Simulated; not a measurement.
# The substitutional impurity Hf_Al in AlN (F-43m) at charge 0, part 2 of 2

How does the lattice of AlN (F-43m) respond to Hf_Al at charge 0, and which states lie at the filling edge? The model is a cell of 54 host atoms with 1 Al taken out and 1 Hf put in.

Plane-wave PAW DFT, r2SCAN; relaxation and single points of a defect supercell.

So far: The structure; Relaxing the atoms, r2SCAN.

## (3) Single point

Level of this step: plane-wave PAW DFT, r2SCAN; single point of a neutral defect supercell on the structure relaxed with r2SCAN.

Defect states can disperse in a cell of this size, so the energy is taken again at a 2×2×2 shifted mesh, on the relaxed structure. This run also reports how far each state near the gap is spread, and the spin density at the nuclei.

The sampling is now a 2×2×2 shifted mesh.

Input file q0_M1.point/input.yaml:

```yaml
crystal:
  checkpoint: "../q0_M1.relax.run"
  host: checkpoint
basis:
  ecutwfc: 500
  xc_grid: 2
hamiltonian:
  xc: r2scan
kpoints:
  mp_grid: { grid: [2, 2, 2], shift: [0.5, 0.5, 0.5] }
magnetization:
  spin_polarized: true
  initial_magnetization: 1
  spin_locking: { lock_magnetization: hard }
scf:
  occupations: { method: fermi_dirac, width: 0.01 }
  max_iter: 100
output:
  forces: true
  eigenvalues: true
  charged_corrections:
    epsilon: 4.64
    static_epsilon: 8.52
    defect_position: [0.333333, 0.666667, 0.666667]
  eigenstates: { localisation: true }
  populations: true
  efg: {}
checkpoint:
  read: "../q0_M1.relax.run"
  write: "../q0_M1.point.run"
  compress: false
  write_wavefunctions: false
  write_every: 100000
```

The run is started by

```console
dft run input.yaml --threads 4 --pin off --max-ram 7536MiB --backend cpu --events-out ev --progress --plain --runs-dir out
```

Numbers of over 12 decimals in the logs are rounded to 6 here.

The program printed:

```text
[...]
crystal.checkpoint: the structure is that of <dir>, a `relax` run, at its step 6: its result, under r2scan at a charge of 0 e; 54 atoms read, 0 with a starting moment; crystal.structure_sha256 for this input is
Hf: output.efg is read without spin–orbit coupling, which moves field gradients at and beside such atoms by some per cent and up to a factor of two; PAW files take it under magnetization.noncollinear and magnetization.spin_orbit
[...]
Crystal: 54 atoms, lattice volume = 563.217 Å³
Basis set: ecut = 500 eV, 14331 PW (Γ), exchange–correlation on 144×144×144 points (8 copies of the dense FFT grid, shifted against one another)
Bands: 174, of which v1, the nominal top of the filled ones, is band 120 counted from 1 (119 counted from 0)
Symmetry: 1 space group operations
[...]
k-points: 4 of 8 (time reversal used)
[...]
Stability of the state it starts from, as read at its close in the collinear treatment: not read, because the mixer in use, unlike msr1, does not test its closes by its own steps (another_mixer); its run was given moments
Starting moments: Σ|m| = 1 μB on 54 of 54 sites; this step starts from the density that it was given
[...]
SCF iter  11: F=-40258.039353 eV  HF=-40258.039353 eV  |F-HF|=5.68e-10  |Δ(HF+E_count)|=   2.78e-9  Δρ=7.31e-7 (↑7.23e-7 ↓7.31e-7)  dr2=7.90e-9  dr2_τ=1.07e-10  dr2_m=1.43e-10  M=1.000 μB ∫|m|=1.063 μB  ethr=1.26e-11  ⟨swp⟩=2.5  Hψ=2428  notcnv=0
SCF 1 converged in 11 iterations: F = -40258.039353 eV  dr2 = 7.90e-9
[...]
this state was not tested for a lower state beside it, because the mixer in use, unlike msr1, does not test its closes by its own steps (another_mixer; see scf.mixing.algorithm and scf.lower_state_search)
SCF converged after 11 iterations
Magnetization: 1.0000 μB (120.0000 up, 119.0000 down)
Absolute magnetization: 1.0678 μB (∫|ρ↑−ρ↓|, with the PAW one-centre terms)
[...]
Per-site moments (μB) at R_I (Å): [(0.000456953, 0.778564), (0.00109693, 0.779804), (0.000440754, 0.779100), [... 51 left out ...]
Free energy (F): -40258.039353 eV
[...]
Internal energy: -40258.039353 eV  (E = F + TS)
E sigma→0 (E₀):  -40258.039353 eV
Fermi energy:    11.173878 (↑ 11.300760, ↓ 9.341016) eV
[...]
--- Forces (eV/Å), atoms counted from 1 ---
  atom   1  Al     0.05401362     0.05355640     0.05444919
  atom   2  N     -0.03912586    -0.03296108    -0.03126809
  [... 15 atoms left out ...]
  atom  18  N     -0.10897990     0.08090319     0.06625138
  [... 4 atoms left out ...]
  atom  23  Al     0.04212653    -0.01941464     0.05692812
  [... 6 atoms left out ...]
  atom  30  N     -0.11710670    -0.07664607     0.07236088
  atom  31  Al     0.04098696     0.05158141    -0.01854681
  [... 2 atoms left out ...]
  atom  34  N     -0.10621059     0.08302253    -0.08310664
  atom  35  Hf     0.31457910    -0.22117652    -0.19882434
  atom  36  N     -0.13555149     0.03438125     0.03251431
  [... 10 atoms left out ...]
  atom  47  Al    -0.14603966     0.20925417    -0.15237762
  [... 3 atoms left out ...]
  atom  51  Al    -0.15808814    -0.15229446     0.20958185
  [... 1 atom left out ...]
  atom  53  Al     0.17905398     0.17879552     0.17450547
  [... 1 atom left out ...]
  max |Σ_I F_I| component: 2.46e-2 eV/Å
--- PAW observables at the nuclei: V_zz in 10²¹ V/m², potentials from the cell's mean, atoms counted from 1 ---
  [... 34 lines on atoms farther from the defect left out ...]
  atom  18  N  V_zz =    -1.907001   η = 0.0207   by run symmetry: allowed
            electrostatic potential = -517.094044 V   contact ρ = 1409.657731 e/Å³   contact ρ_s (e/Å³): all electrons +0.146692, valence +0.172228
  [... 8 lines on atoms farther from the defect left out ...]
  atom  23  Al V_zz =    -0.732215   η = 0.6409   by run symmetry: allowed
[...]
atom  30  N  V_zz =    -2.163596   η = 0.1228   by run symmetry: allowed
[...]
atom  31  Al V_zz =    -0.736063   η = 0.6530   by run symmetry: allowed
[...]
atom  34  N  V_zz =    -2.144740   η = 0.1219   by run symmetry: allowed
[...]
atom  35  Hf V_zz =   -11.968594   η = 0.2090   by run symmetry: allowed
[...]
atom  36  N  V_zz =    -2.106581   η = 0.1025   by run symmetry: allowed
[...]
atom  47  Al V_zz =    +0.655475   η = 0.1857   by run symmetry: allowed
[...]
atom  51  Al V_zz =    +0.647878   η = 0.1622   by run symmetry: allowed
[...]
atom  53  Al V_zz =    +0.698911   η = 0.0796   by run symmetry: allowed
[...]
--- Band table (eV; the first three rows and the last of 8) ---
[...]
[... further k-points left out ...]
--- Löwdin populations: 54 sites ---
  site symbol       q [e]    m [muB]
     0     Al      1.8730     0.0050
     1      N      6.0581     0.0019
  [... 15 atoms left out ...]
    17      N      5.9879     0.0442
  [... 4 atoms left out ...]
    22     Al      1.8806     0.0099
  [... 6 atoms left out ...]
    29      N      5.9488     0.0125
    30     Al      1.8806     0.0099
  [... 2 atoms left out ...]
    33      N      5.9493     0.0126
    34     Hf     24.8532     0.2239
    35      N      5.9485     0.0120
  [... 10 atoms left out ...]
    46     Al      1.9336     0.0870
  [... 3 atoms left out ...]
    50     Al      1.9335     0.0870
  [... 1 atom left out ...]
    52     Al      1.9361     0.0903
  [... 1 atom left out ...]
  spilling = 0.007910 (of n_electrons = 239.000000)
```

It took 2 min on 4 threads of Arm Neoverse V1, shared host; peak memory 3.2 GiB.

In the SCF lines HF is the Harris–Foulkes energy and dr2 the Hartree energy of the density residual, in eV; the loop may stop once dr2 is under the threshold and the program's other checks hold. Hψ counts applications of the Hamiltonian.

Under r2SCAN at a 2×2×2 shifted mesh the largest force component on this structure is 0.31 eV/Å, so it isn't at rest in these settings.

From eigenstates.tsv, first k-point; energies on the run's zero. The participation number counts the atoms that a state is spread over, of 54; bands count from 0.

```
spin  band  energy (eV)  occupation  participation  largest share on  share
down   113        6.896        1.00           27.7               N20   0.08
down   114        6.946        1.00           25.4               N12   0.07
down   115        6.996        1.00           28.9               N54   0.09
down   116        7.048        1.00           24.5               N42   0.08
down   117        7.181        1.00           30.0                N2   0.06
down   118        7.216        1.00           26.2               N54   0.07
down   119       12.048        0.00           23.5              Hf35   0.16
down   120       12.124        0.00           19.4              Hf35   0.19
down   121       12.249        0.00           29.1              Hf35   0.13
down   122       12.528        0.00           51.0              Hf35   0.04
down   123       12.764        0.00           15.4              Hf35   0.22
  up   114        6.937        1.00           25.3               N16   0.07
  up   115        6.979        1.00           30.0               N54   0.09
  up   116        7.037        1.00           24.6               N42   0.08
  up   117        7.171        1.00           29.2                N2   0.06
  up   118        7.206        1.00           26.3               N54   0.07
  up   119       10.898        1.00           12.9              Hf35   0.18
  up   120       12.063        0.00           18.4              Hf35   0.19
  up   121       12.090        0.00           21.3              Hf35   0.17
  up   122       12.401        0.00           35.4              Hf35   0.11
  up   123       12.644        0.00           28.3              Hf35   0.14
  up   124       12.730        0.00           13.5              Hf35   0.24
```

Under r2SCAN at the first k-point of a 2×2×2 shifted mesh, the highest filled state is spin up, spread over 13 of 54 atoms, and the lowest empty one, 1.15 eV above it, is spin down, spread over 23 of 54 atoms.

Valence electrons by atom (Löwdin), nearest atoms first, with the excess over far atoms of the same element, which can also hold differences between inequivalent host sites (the log counts sites from 0):

```
atom  distance from the centre (Å)  electrons  excess
Hf35                          0.08     24.853       -
 N18                          2.01      5.988  -0.077
 N36                          2.04      5.949  -0.116
 N34                          2.05      5.949  -0.115
 N30                          2.05      5.949  -0.116
Al53                          3.06      1.936   0.063
Al51                          3.06      1.934   0.060
Al47                          3.06      1.934   0.061
```

The largest moments in the atoms' spheres: Hf35 0.06, N46 0.02, N52 0.02, N48 0.02, N18 0.02, N34 0.01 μB.

Contact couplings A = (2/3) μ0 ge μB gN μN ρs / (2S h), for each element's most abundant magnetic isotope:

```
atom  isotope  distance from the centre (Å)  contact spin density (e/Å³)  A (MHz)
Hf35    177Hf                          0.08                         1.99     53.4
 N46      14N                          3.67                        0.357     17.1
 N48      14N                          3.68                        0.345     16.5
 N52      14N                          3.68                        0.345     16.5
 Al9     27Al                          5.35                       0.0544      9.4
Al11     27Al                          5.35                       0.0436      7.5
Al15     27Al                          5.35                       0.0435      7.5
 N18      14N                          2.01                        0.147      7.0
 N34      14N                          2.05                        0.110      5.2
 N36      14N                          2.04                        0.109      5.2
```

From the caveats of place-levels on the r2SCAN run of this state at a 2×2×2 shifted mesh, each cut to its opening words:

- charge 0 (1 μB): its alignment with the host at atomic sites is doubtful: the mean over the far sites moves by +0.0816 eV from their farther parts to their nearer, more than [...]
- charge 0 (1 μB): flagged: stability check not made

## (4) What came out

```
charge                                                                 : 0
total moment                                                           : 1.00 μB, locked in the input
energy gained in the first finished relaxation of this state as set up : 2.61 eV, from the randomly displaced start
largest displacement from the ideal sites                              : 0.16 Å
neighbours of Hf35                                                     : N 2.02, N 2.02, N 2.02, N 2.09, Al 2.99, Al 2.99, Al 2.99 Å
move of Hf35 off its site                                              : 0.08 Å
highest filled state at the first k-point                              : spin up, spread over 13 of 54 atoms
lowest empty state at the first k-point                                : 1.15 eV above it, spin down, spread over 23 of 54 atoms
```

**Reading.** At charge 0 the cell relaxes by 2.61 eV from its start (a figure that depends in part on that start) in its first finished relaxation; after the last one (r2SCAN) atoms stand up to 0.16 Å from the ideal sites; at the first k-point the highest filled state is spread over 13 of 54 atoms and the lowest empty one lies 1.15 eV above it. place-levels (r2SCAN) holds charge 0 at 1 μB, and puts (+1/0) at 3.85 eV and (0/−1) at 4.38 eV (with band filling) above the valence top, with a gap of 3.93 eV. The energy fell by 2.610 eV from the randomly displaced start; against the sites as typed, N30 ends farthest off, by 0.16 Å. What this leaves open: r2SCAN makes the gap too small and tends to spread out bound carriers; spin–orbit coupling, which can matter with heavy atoms, is left out; force components of up to 0.31 eV/Å remain in a run at the final settings.

[Logs are printed without paths, hosts, clocks, repeated set-up lines and the standing remarks that a program may print on its own settings, such as how far it seeks lower states.]

[Hosts, paths, dates, database ids (printed as entryN), source tags and the programs' standing remarks are cut or masked in the printed files.]

[A defect's name tells the site on which it was built; relaxed atoms can leave that site.]

[For some hosts the program warned that the k-mesh of the response run may be too coarse for force constants and the static dielectric constant; such warnings are not shown here.]
